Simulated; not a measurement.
## How little is enough? Convergence of the optics of MoS2

Which mesh, basis and number of bands does the spectrum of MoS2 need?

Calculated with an electronic-structure code; DFT, PBE, plane-wave PAW, default files, scalar-relativistic, independent-particle optical response without local fields.

## Step 1: Starting point

It takes space group R3m (No. 160, trigonal). Conventional cell: a = 3.160 Å, b = 3.160 Å, c = 18.450 Å, α = 90.00°, β = 90.00°, γ = 120.00°. Nearest to Mo lie 6 S at 2.39 Å. Nearest to S lie 3 Mo at 2.39 Å. Nearest to S lie 3 Mo at 2.39 Å. Farther neighbours and most contacts between anions are not listed.

As a file:

```cif
data_structure
_symmetry_space_group_name_H-M 'P 1'
_symmetry_Int_Tables_number 1
_cell_length_a 6.4149
_cell_length_b 6.4149
_cell_length_c 6.4149
_cell_angle_alpha 28.517
_cell_angle_beta 28.517
_cell_angle_gamma 28.517
_cell_volume 53.18
loop_
_atom_site_label
_atom_site_type_symbol
_atom_site_fract_x
_atom_site_fract_y
_atom_site_fract_z
_atom_site_occupancy
Mo1 Mo 0.00000 0.00000 0.00000 1
S2 S 0.41700 0.41700 0.41700 1
S3 S 0.25000 0.25000 0.25000 1
```

## Step 2: Ground state and bands

The self-consistent density comes first; it also tells whether there is a gap, which decides the occupations and the need for a Drude term.

Contents of input.yaml:

```yaml
crystal:
  lattice:
    - [1.58, 0.9122134253, 6.15]
    - [-1.58, 0.9122134253, 6.15]
    - [0.0, -1.8244268506, 6.15]
  atoms:
    - { symbol: Mo, position: [0.0, 0.0, 0.0] }
    - { symbol: S, position: [0.417, 0.417, 0.417] }
    - { symbol: S, position: [0.25, 0.25, 0.25] }
kpoints:
  mp_grid: { grid: [8, 8, 8] }
  band_path:
    path:
      - [[0.0, 0.0, 0.0], [0.5, 0.0, 0.0], [0.5, 0.18133401, -0.18133401]]
      - [[0.81866599, 0.5, 0.18133401], [0.5, 0.5, 0.5], [0.0, 0.0, 0.0], [0.340667, 0.0, -0.340667]]
      - [[0.659333, 0.340667, 0.0], [0.5, 0.5, 0.0], [0.659333, 0.659333, 0.18133401], [0.5, 0.5, 0.5]]
      - [[0.5, 0.0, 0.0], [0.81866599, 0.340667, 0.340667]]
    npoints: 5
scf:
  occupations: { method: fermi_dirac, width: 0.05 }
  n_extra_bands: 7
hamiltonian:
  xc: pbe
  pseudopotentials: { kind: paw }
output:
  forces: true
  stress: true
  populations: true
  write_bands: true
```

Started as:

```bash
$ dft run input.yaml --threads 4 --pin off --max-ram 8192MiB --backend cpu --events-out ev --progress --plain --runs-dir out
```

The program printed:

```text
[...]
Crystal: 3 atoms, lattice volume = 53.184 Å³
Basis set: ecut = 420 eV, 1011 PW (Γ), FFT grids on a1−a3, a2−a3, a3, exchange–correlation on 48×48×90 points (8 copies of the dense FFT grid, shifted against one another)
Bands: 20, of which v1, the nominal top of the filled ones, is band 13 counted from 1 (12 counted from 0)
[...]
Space group: R3m (ITA 160), of the structure as read, at distance tolerance 3.8e-5 Å
k-points: 65 of 512 (time reversal used)
[...]
preconditioner: auto → none  [insulator: Δε(μ)=1.031 eV  Ē_g=10.568 eV  σ=0.050 eV  W_gap=1.00  n_scr=16 (ndim 8)  ℏωp=21.6 eV  f_vac=0.016  D(μ)=0.00/eV (n_scr^D=0)  ε∞_Penn≈5.2]
[...]
SCF 1 converged in 8 iterations: F = -6762.752188 eV  dr2 = 5.65e-9
[...]
SCF converged after 8 iterations
Free energy (F): -6762.752188 eV
[...]
Fermi energy:    11.532788 eV
[...]
```

It took 2.8 s on 4 threads of Arm Neoverse V1, shared host; peak memory 0.41 GiB; 10 s of CPU time.

There is a gap, 0.93 eV on the path, so no carriers' term is needed. The cell is left with a pressure of 5.4 GPa and forces up to 0.52 eV/Å, as it stands unrelaxed at this level.

## Step 3: Spectrum

With the density converged, the vertical transitions are summed over the zone.

input.yaml, the sections that differ from step 2:

```yaml
kpoints:
  mp_grid: { grid: [8, 8, 8] }
scf:
  occupations: { method: fixed }
output:
  optics:
    e_range: [0, 15]
    de: 0.05
    sigma: 0.15
    nscf_kmesh: { grid: [12, 12, 12] }
    bands: { spectra_wanted_up_to: 15 }
# crystal, hamiltonian: as in step 2
```

The program printed:

```text
[...]
Crystal: 3 atoms, lattice volume = 53.184 Å³
Basis set: ecut = 420 eV, 1011 PW (Γ), FFT grids on a1−a3, a2−a3, a3
Bands: 17, of which v1, the nominal top of the filled ones, is band 13 counted from 1 (12 counted from 0)
[...]
k-points: 65 of 512 (time reversal used)
[...]
SCF 1 converged in 11 iterations: F = -6762.752204 eV  dr2 = 2.67e-12
[...]
SCF converged after 11 iterations
Free energy (F): -6762.752204 eV
[...]
Fermi energy:    11.094671 eV
[...]
(head of the table of spectra)
# eps_inf(xx yy zz) = 16.083676 16.083676 9.604578
# eps_inf_bands = all
# eps_inf_summed_bands(xx yy zz) = 16.035250 16.035250 9.560208
# eps_inf_completed(xx yy zz) = 16.083676 16.083676 9.604578
# k_sum = mesh_cells
# eps2_relative_error = 0.0013
# eps_inf_relative_error = 0.0038
# f_sum_n_eff(xx yy zz) = 20.103023 20.103023 20.286494 of n_electrons = 26.000000
# f_sum_n_eff_momentum_only(xx yy zz) = 21.706377 21.706377 21.800776
# n_bands = 35
# n_bands_set_by = photon_energy
# valid_up_to_ev = 21.656446
# evaluated_top_ev = 87.000000
# all_electron_strengths = true
# band_completion = completed
# lanczos_steps = 6
# wanted_up_to_ev = 15.000000
# change_inside_cells = 0.0002 (estimated)
```

It took 37 s on 4 threads; peak memory 1.4 GiB.

Im ε against photon energy; read off at these points:

```
photon energy (eV)  E ∥ x or y   E ∥ z
              1.00           0       0
              1.50       0.211  2.3e-4
              2.00        7.71  0.0407
              2.50        22.2    4.87
              2.85        33.5    4.21
              3.00        30.9    3.89
              3.50        15.2    4.73
              4.00        14.4    6.20
              4.50        16.9    5.42
              5.00        12.9    19.2
              5.50        8.28    18.4
              5.75        8.48    20.9
              6.00        8.68    15.1
              6.50        7.79    6.98
              7.00        5.32    4.76
              7.50        3.64    4.90
              8.00        3.33    5.29
              8.50        1.74    8.80
              8.60        1.81    9.06
              9.00        2.31    7.18
              9.50        3.83    8.92
             10.00        4.74    8.25
             10.40        6.13    5.83
             10.50        5.90    5.18
             11.00        4.76    4.13
             11.50        4.58    3.62
             12.00        4.17    4.94
             12.50        3.36    3.44
             13.00        2.73    2.33
             13.50        2.69    3.05
             14.00        2.25    2.03
             14.50        2.23    1.57
             15.00        1.65    1.23
```

## Step 4: K-mesh of the sum at mesh points

A plain sum over mesh points converges slowly, because sharp features of the joint density of states are sampled at few places.

input.yaml: that of step 3 with these lines changed.

```diff
@@ -21,3 +21,4 @@
     sigma: 0.15
-    nscf_kmesh: { grid: [12, 12, 12] }
+    nscf_kmesh: { grid: [5, 5, 5] }
+    kdotp_interpolation: "off"
     bands: { spectra_wanted_up_to: 15 }
```

The other runs of the series differ from it in this setting alone.

```
k-mesh of the sum at mesh points  electronic dielectric constant ε∞, mean over x, y and z (by symmetry where fewer were run)  against the last (%)  curve against the last (%)   time  memory (GiB)
                           5×5×5                                                                                       13.88                 -0.33                        31.7  4.5 s          0.37
                           7×7×7                                                                                       13.73                 -1.39                        21.3  6.3 s           0.4
                           9×9×9                                                                                       13.99                 +0.50                        15.6  9.7 s          0.48
                        12×12×12                                                                                       13.93                 +0.06                         9.0   17 s          0.69
                        16×16×16                                                                                       13.92                 -0.01                         4.2   35 s           1.1
                        22×22×22                                                                                       13.92                 +0.00                         0.0   80 s           2.3
```

The curve's departure is the area between Im ε of a run and of the last, over the area under the last, as far as both reach. Times are for 4 threads of Arm Neoverse V1, shared host.

The Im ε, E ∥ x or y has structure finer than the step of the table below, so its rows give means over 0.5 eV, whole bins alone (the curve runs from 0 to 15 eV). Peaks (eV: height): 5×5×5 2.35: 45.8, 3.10: 28.5, 4.35: 24.8, 10.35: 9.50; 12×12×12 2.85: 35.8, 4.45: 18.4, 10.05: 6.50; 22×22×22 2.90: 33.5, 10.25: 6.15.

The runs together, line E ∥ x or y. Table of Im ε, E ∥ x or y by photon energy; means over each step:

```
photon energy (eV)  5×5×5  12×12×12  22×22×22
               1.0      0         0         0
               1.5      0      1.95      1.19
               2.0   4.59      7.58      7.71
               2.5   28.1      20.2      21.3
               3.0   25.3      28.6      28.4
               3.5   17.5      15.7      15.5
               4.0   12.1      14.2      14.3
               4.5   16.2      15.9      15.4
               5.0   11.8      12.4      12.6
               5.5   8.44      9.09      8.86
               6.0   9.48      8.23      8.40
               6.5   7.78      7.26      7.44
               7.0   4.86      5.52      5.31
               7.5   3.52      3.83      3.88
               8.0   3.67      3.25      3.23
               8.5   2.34      1.65      1.73
               9.0   4.10      2.52      2.42
               9.5   2.48      3.51      3.81
              10.0   4.29      5.54      4.84
              10.5   6.64      5.03      5.76
              11.0   4.08      5.12      4.72
              11.5   4.02      4.46      4.57
              12.0   3.77      4.14      4.20
              12.5   2.85      3.38      3.38
              13.0   3.14      2.75      2.69
              13.5   3.04      2.68      2.63
              14.0   2.67      2.26      2.29
              14.5   2.01      2.13      2.18
```

From 9×9×9 on, the result stays within 1 % of the last run, at 12 % of its time. The whole curve is within 5 % from 16×16×16 on.

## Step 5: K-mesh with k·p interpolation

Interpolation inside the mesh's cells should converge on much coarser meshes.

input.yaml: that of step 4 with these lines changed.

```diff
@@ -21,4 +21,3 @@
     sigma: 0.15
-    nscf_kmesh: { grid: [5, 5, 5] }
-    kdotp_interpolation: "off"
+    nscf_kmesh: { grid: [6, 6, 6] }
     bands: { spectra_wanted_up_to: 15 }
```

The other runs of the series differ from it in this setting alone.

```
k-mesh with k·p interpolation  electronic dielectric constant ε∞, mean over x, y and z (by symmetry where fewer were run)  against the last (%)  main peak (eV)  curve against the last (%)  time  memory (GiB)
                        6×6×6                                                                                       13.92                 +0.00            2.87                         0.1  16 s          0.68
                     10×10×10                                                                                       13.92                 +0.00            2.87                         0.0  53 s           1.1
                     12×12×12                                                                                       13.92                 -0.00            2.87                         0.1  37 s           1.4
                     18×18×18                                                                                       13.92                 +0.00            2.87                         0.0  99 s           2.9
```

Times are for 4 threads of Arm Neoverse V1, shared host.

The runs together, line E ∥ x or y. Table of Im ε, E ∥ x or y by photon energy; read off at these points:

```
photon energy (eV)  6×6×6 = 12×12×12  18×18×18
              1.00                 0         0
              1.50             0.211     0.211
              2.00              7.71      7.71
              2.50              22.2      22.2
              2.85              33.5      33.5
              3.00              30.9      30.9
              3.50              15.2      15.2
              4.00              14.4      14.3
              4.50              16.9      16.9
              5.00              12.9      12.9
              5.50              8.28      8.28
              6.00              8.68      8.67
              6.50              7.79      7.79
              7.00              5.32      5.32
              7.50              3.64      3.64
              8.00              3.33      3.33
              8.50              1.74      1.73
              9.00              2.31      2.31
              9.50              3.83      3.83
             10.00              4.74      4.75
             10.40              6.13      6.12
             10.50              5.90      5.92
             11.00              4.76      4.76
             11.50              4.58      4.58
             12.00              4.17      4.17
             12.50              3.36      3.36
             13.00              2.73      2.73
             13.50              2.68      2.69
             14.00              2.25      2.25
             14.50              2.22      2.23
             15.00              1.65      1.65
```

Even the cheapest run, 6×6×6, lies within 1 % of the last. The whole curve is within 5 % from 6×6×6 on.

## Step 6: Number of bands

Each empty band adds transitions at higher energy and a little to the static response.

input.yaml: that of step 5 with these lines changed.

```diff
@@ -21,3 +21,3 @@
     sigma: 0.15
-    nscf_kmesh: { grid: [6, 6, 6] }
-    bands: { spectra_wanted_up_to: 15 }
+    nscf_kmesh: { grid: [12, 12, 12] }
+    bands: { spectra_wanted_up_to: 6 }
```

The other runs of the series differ from it in this setting alone.

```
number of bands  ε∞ from the summed bands alone  against the last (%)  main peak (eV)  time  memory (GiB)
       22 bands                           13.61                 -2.24            2.87  28 s             1
       28 bands                           13.84                 -0.53            2.87  34 s           1.3
       35 bands                           13.88                 -0.29            2.87  37 s           1.4
       48 bands                            13.9                 -0.10            2.87  49 s           1.5
       70 bands                           13.92                 +0.00            2.87  69 s           1.9
```

Times are for 4 threads of Arm Neoverse V1, shared host.

The runs together, line E ∥ x or y. Im ε, E ∥ x or y, 22 bands = 35 bands = 70 bands against photon energy; read off at these points:

photon energy (eV), Im ε, E ∥ x or y, 22 bands = 35 bands = 70 bands and a bar:
```
    1.250        0.0 
    1.500        0.2 
    1.750        5.6 #####
    2.000        7.7 #######
    2.250        9.2 ########
    2.500       22.2 ####################
    2.750       32.0 #############################
    2.850       33.5 ##############################
    3.000       30.9 ############################
    3.250       17.8 ################
    3.500       15.2 ##############
    3.750       14.9 #############
    4.000       14.4 #############
    4.250       13.9 ############
    4.500       16.9 ###############
    4.750       13.4 ############
    5.000       12.9 ############
    5.250       11.2 ##########
    5.500        8.3 #######
    5.750        8.5 ########
    6.000        8.7 ########
    6.250        7.4 #######
    6.500        7.8 #######
```

From 28 bands on, the result stays within 1 % of the last run, at 49 % of its time. With the program's estimate for the higher bands added, the runs give 13.92 to 13.93, so the estimate removes most of this error.

## Step 7: Basis size

The basis has to describe filled and empty states alike.

input.yaml: that of step 6 with these lines changed.

```diff
@@ -16,2 +16,4 @@
   pseudopotentials: { kind: paw }
+basis:
+  ecutwfc: 230.0
 output:
@@ -22,2 +24,2 @@
     nscf_kmesh: { grid: [12, 12, 12] }
-    bands: { spectra_wanted_up_to: 6 }
+    bands: { spectra_wanted_up_to: 15 }
```

The other runs of the series differ from it in this setting alone.

```
basis size  electronic dielectric constant ε∞, mean over x, y and z (by symmetry where fewer were run)  against the last (%)  main peak (eV)  curve against the last (%)  time  memory (GiB)
    230 eV                                                                                        13.9                 -0.14            2.81                         2.5  23 s           1.3
    290 eV                                                                                       13.89                 -0.26            2.87                         0.5  27 s           1.3
    360 eV                                                                                       13.92                 -0.00            2.87                         0.0  32 s           1.4
    420 eV                                                                                       13.92                 +0.00            2.87                         0.0  37 s           1.4
    520 eV                                                                                       13.92                 -0.00            2.87                         0.0  45 s           1.6
    670 eV                                                                                       13.92                 +0.00            2.87                         0.0  60 s           1.8
```

Times are for 4 threads of Arm Neoverse V1, shared host.

Even the cheapest run, 230 eV, lies within 1 % of the last. The whole curve is within 5 % from 230 eV on.

## Step 8: K-mesh of the static perturbation run

This series holds local fields and the functional's kernel, unlike the sums above. Perturbation theory needs no empty bands, but the field response converges with the mesh more slowly than the energy.

input.yaml, the sections that differ from step 7:

```yaml
kpoints:
  mp_grid: { grid: [5, 5, 5] }
dielectric:
  field_mesh: kpoints
# crystal, scf, hamiltonian: as in step 7
# basis: removed
# output: removed
```

The other runs of the series differ from it in this setting alone.

```
k-mesh of the static perturbation run  electronic dielectric constant ε∞, mean over x, y and z (by symmetry where fewer were run)  against the last (%)  time  memory (GiB)
                                5×5×5                                                                                       11.77                 -3.94  11 s          0.51
                                6×6×6                                                                                          12                 -2.08  18 s          0.59
                                8×8×8                                                                                       12.17                 -0.64  39 s          0.81
                             11×11×11                                                                                       12.25                 +0.00  95 s           1.4
```

Times are for 4 threads of Arm Neoverse V1, shared host.

From 8×8×8 on, the result stays within 1 % of the last run, at 41 % of its time.

## Step 9: Outcome

| Property | Result |
| --- | --- |
| k-mesh of the sum at mesh points | 9×9×9 (13.99, 9.7 s) |
| k-mesh with k·p interpolation | 6×6×6 (13.92, 16 s) |
| number of bands | 28 bands (13.84, 34 s) |
| basis size | 230 eV (13.90, 23 s) |
| k-mesh of the static perturbation run | 8×8×8 (12.17, 39 s) |

In words: Settings that hold the static response within 1 %: k-mesh of the static perturbation run: 8×8×8; number of bands (summed bands alone): 28 bands; k-mesh of the sum at mesh points: 9×9×9; basis size: 230 eV; k-mesh with k·p interpolation: 6×6×6. The static response is most sensitive to the k-mesh of the static perturbation run, where the cheapest run is off by 3.9 %. For the whole curve within 5 %: k-mesh of the sum at mesh points: 16×16×16; k-mesh with k·p interpolation: 6×6×6; basis size: 230 eV. Converging each setting alone doesn't prove that they hold together. Convergence concerns the numerics only. In the base spectrum excitons and phonon-assisted transitions are missing, and so are local fields; PBE gaps are as a rule too small, which pulls the onset down and ε∞ up. In the base run ε includes the program's bounded estimate of what the bands above those summed add.

[Logs are printed without paths, hosts, clocks, repeated set-up lines and the standing remarks that a program may print on its own settings, such as how far it seeks lower states.]

[Hosts, paths, dates, database ids (printed as entryN), source tags and the programs' standing remarks are cut or masked in the printed files.]
